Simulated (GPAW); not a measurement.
# A GW chain in GPAW: Li2HN (R3m), part 2 of 2

Wanted: ground state, empty states, screening and self-energy for Li2HN (R3m).

GPAW 26.7.0; LDA and many-body steps on it, plane waves. Known limits of the many-body steps: not at the basis limit; coarse k mesh.

So far. Step 3 (Bands along the symmetry lines): The gap is 2.419 eV, as in the run before at this level. Step 4 (Empty states on the mesh, 4×4×4 mesh, 228 bands): On this mesh the gap is 2.419 eV.

## (5) Screening and self-energy, 4×4×4 mesh, 101 bands, screening to 120 eV

Now the one-shot GW correction: screening in the RPA, then the self-energy of the levels asked for.

This step: G0W0 on LDA, plane waves, PAW.

Contents of run.py:

```python
import json
import numpy as np
from gpaw.mpi import world
from gpaw.response.g0w0 import G0W0

gw = G0W0('full.gpw',
    filename='gw',
    kpts=[0],
    bands=(2, 6),
    ecut=120,
    nbands=101,
    integrate_gamma='WS',
    ppa=True)
gw.calculate()
res = {mode: {k: v for k, v in r.items() if k != 'sigma_eskwn'}
       for mode, r in gw.all_results.items()}

if world.rank == 0:
    with open('result.json', 'w') as f:
        json.dump(res, f, default=lambda x: x.tolist())
```

Run with:

```bash
mpirun -n 4 gpaw python run.py
```

Numbers of over 12 decimals in the logs are rounded to 6 here.

The program printed:

```text
Using integrator: PointIntegrator
FrequencyGridDescriptor(from 0.000+0.000j to 0.000+27.211j eV, 2 points)
Nonperiodic BCs:  [False False False]
Using integrator: PointIntegrator
FrequencyGridDescriptor(from 0.000+0.000j to 0.000+27.211j eV, 2 points)
Nonperiodic BCs:  [False False False]
  ___  _ _ _
 |   || | | |
 | | || | | |
 |__ ||_____|
 |___|

BZ k-points: Symmetries present (total): 6

  [... matrices ...]
64 k-points: 4 x 4 x 4 Monkhorst-Pack grid + [1/8,1/8,1/8]
13 k-points in the irreducible part of the Brillouin zone
       k-points in crystal coordinates                weights
   0:     0.00000000    0.00000000    0.00000000          1/64
   1:     0.25000000    0.00000000   -0.25000000          6/64
   2:     0.25000000    0.00000000    0.00000000          6/64
   3:     0.25000000    0.25000000   -0.25000000          6/64
   4:     0.25000000    0.25000000    0.00000000          6/64
   5:     0.25000000    0.25000000    0.25000000          2/64
   6:     0.50000000    0.00000000    0.00000000          3/64
   7:     0.50000000    0.25000000   -0.25000000          6/64
   8:     0.50000000    0.25000000    0.00000000         12/64
   9:     0.50000000    0.25000000    0.25000000          6/64
          ...
  12:     0.50000000    0.50000000    0.50000000          1/64

Distributing spins, k-points and bands (1 x 1 x 4) over 4 processes
Number of blocks: 1

Quasi particle states:
k-points (IBZ indices): [0]
Band range: (2, 6)
  [... matrices ...]
Computational parameters:
Plane wave cut-off: 120 eV
Number of bands: 101
Coulomb cutoff: None
Broadening: 0.1 eV

fxc modes: GW
Kernel: RPA
Using Godby-Needs plasmon-pole approximation:
  Fitting energy: i*E0, E0 = 1.000 Hartree
Summing all q:

Calculating screened Coulomb potential
No Coulomb truncation
FrequencyGridDescriptor(from 0.000+0.000j to 0.000+27.211j eV, 2 points)
Removing empty qpoint cache files...

Calculating chi0 body with:
    Ground state adapter containing:
    Number of spins: 1
    Number of kpoints: 64
    Number of irreducible kpoints: 13
    Number of completely occupied states: 4
    Number of partially occupied states: 4
    Occupied states memory: 0.565247 M / cpu

    Linear response parametrization:
    q_c: [0.0, 0.0, 0.0]
    Number of frequency points: 2
    Planewave cutoff: 120.0
    Number of bands: 101
    Number of planewaves: 113
    Broadening (eta): 1e-06
    comm.size: 4
    kncomm.size: 4
    blockcomm.size: 1

    Memory estimate of potentially large arrays:
        chi0_wGG: 0.389679 M / cpu
Integrating chi0 body.

Symmetries of q_c:
    Direct symmetries (Uq -> q): 6
    Indirect symmetries (TUq -> q): 6
In total 12 allowed symmetries.

  [... matrices ...]
13 groups of equivalent kpoints. 79.6875% reduction.

Integral kind: response function
Integrating chi0 head and wings.

Symmetries of q_c:
    Direct symmetries (Uq -> q): 6
    Indirect symmetries (TUq -> q): 6
In total 12 allowed symmetries.

  [... matrices ...]
13 groups of equivalent kpoints. 79.6875% reduction.

Integral kind: response function wings

Calculating chi0 body with:
    Ground state adapter containing:
    Number of spins: 1
    Number of kpoints: 64
    Number of irreducible kpoints: 13
    Number of completely occupied states: 4
    Number of partially occupied states: 4
    Occupied states memory: 0.565247 M / cpu

[... the further q-points ...]

Results:
f:      Occupation numbers
eps:     KS-eigenvalues [eV]
vxc:     KS vxc [eV]
exx:     Exact exchange [eV]
sigma:   Self-energies [eV]
dsigma:  Self-energy derivatives
Z:       Renormalization factors
qp:      QP-energies [eV]

k-point 0 (0): (0.000, 0.000, 0.000)                GW
band       f     eps     vxc     exx   sigma  dsigma       Z      qp
                                                                   GW
   2   1.000   1.493 -16.767 -20.555   2.773  -0.298   0.771   0.711
   3   1.000   1.493 -16.767 -20.555   2.773  -0.298   0.771   0.711
   4   0.000   3.912 -11.212  -6.654  -3.406  -0.222   0.819   4.855
   5   0.000   8.139  -9.635  -4.160  -3.892  -0.216   0.822   9.440
```

Elapsed: 18 s, on 4 MPI ranks of Arm Neoverse V2, shared host; peak memory 0.93 GiB; 70 s of CPU time.

Numbers from this step:

| Quantity | Value |
| --- | --- |
| G0W0 gap on the points computed | 4.143 eV |
| least direct G0W0 gap on the computed points | 4.143 eV |
| Z at the valence top | 0.7706 |
| Z at the conduction bottom | 0.8187 |
| starting gap on the mesh | 2.419 eV |
| k of the valence top | 0, 0, 0 |
| k of the conduction bottom | 0, 0, 0 |

The gap on the mesh goes from 2.42 eV to 4.14 eV, a correction of +1.72 eV.

Limits: finite bands, cutoff and mesh; coarse k mesh. v1 is the top filled band, c1 the lowest empty one. Levels before and after the correction, in eV, zero at the valence-band top of each column:

```
           conduction bottom  valence top
Kohn-Sham               2.42         0.00
     G0W0               4.14         0.00
```

```
             level  energy (eV)
Kohn-Sham  Γ v2-v1        0.000
Kohn-Sham     Γ c1        2.419
Kohn-Sham     Γ c2        6.646
     G0W0  Γ v2-v1        0.000
     G0W0     Γ c1        4.143
     G0W0     Γ c2        8.729
```

## (6) Where the time went

Times are wall times on 4 MPI ranks of Arm Neoverse V2, shared host, good to a factor of about two.

```
                          step   time  share  memory (GiB)
                  ground state  6.5 s   17 %          0.62
bands along the symmetry lines    5 s   13 %          0.65
      empty states on the mesh  9.8 s   25 %           1.1
     screening and self-energy   18 s   45 %          0.93
```

## (7) Summary of results

- LDA gap: 2.42 eV, direct
- G0W0 gap on the mesh: 4.14 eV
- GW settings: 4×4×4 mesh, 101 bands, screening to 120 eV, Godby-Needs plasmon pole
- known limits: not at the basis limit; coarse k mesh

G0W0 moves the gap on the mesh from 2.42 eV to 4.14 eV (+1.72 eV), with Z of 0.77 and 0.82 at the edges. Only 1 of the mesh's irreducible points was corrected, so a valley elsewhere could overtake. The dearest step here is «screening and self-energy». Bands and cutoff are finite, so the gap is not at the basis limit. The miss can reach some tenths of an eV and take either sign; the mesh is an error of its own. These stock PAW sets were not made for GW. In the G0W0 run levels were corrected at 1 k point alone, so a gap called «on the mesh» is the least over those, and an edge elsewhere would be missed. The 4×4×4 mesh is coarse for this cell, which bears on the long-range parts of exchange and screening.

[Paths, hosts, dates, memory and timing lines, banners, echoed tables and standing remarks are left out of the program output.]

[Logs are printed without paths, hosts, clocks, repeated set-up lines and the standing remarks that a program may print on its own settings, such as how far it seeks lower states.]

[Runs of the session that timed out or met a known fault of the program may be left out.]

[Hosts, paths, dates, database ids (printed as entryN), source tags and the programs' standing remarks are cut or masked in the printed files.]
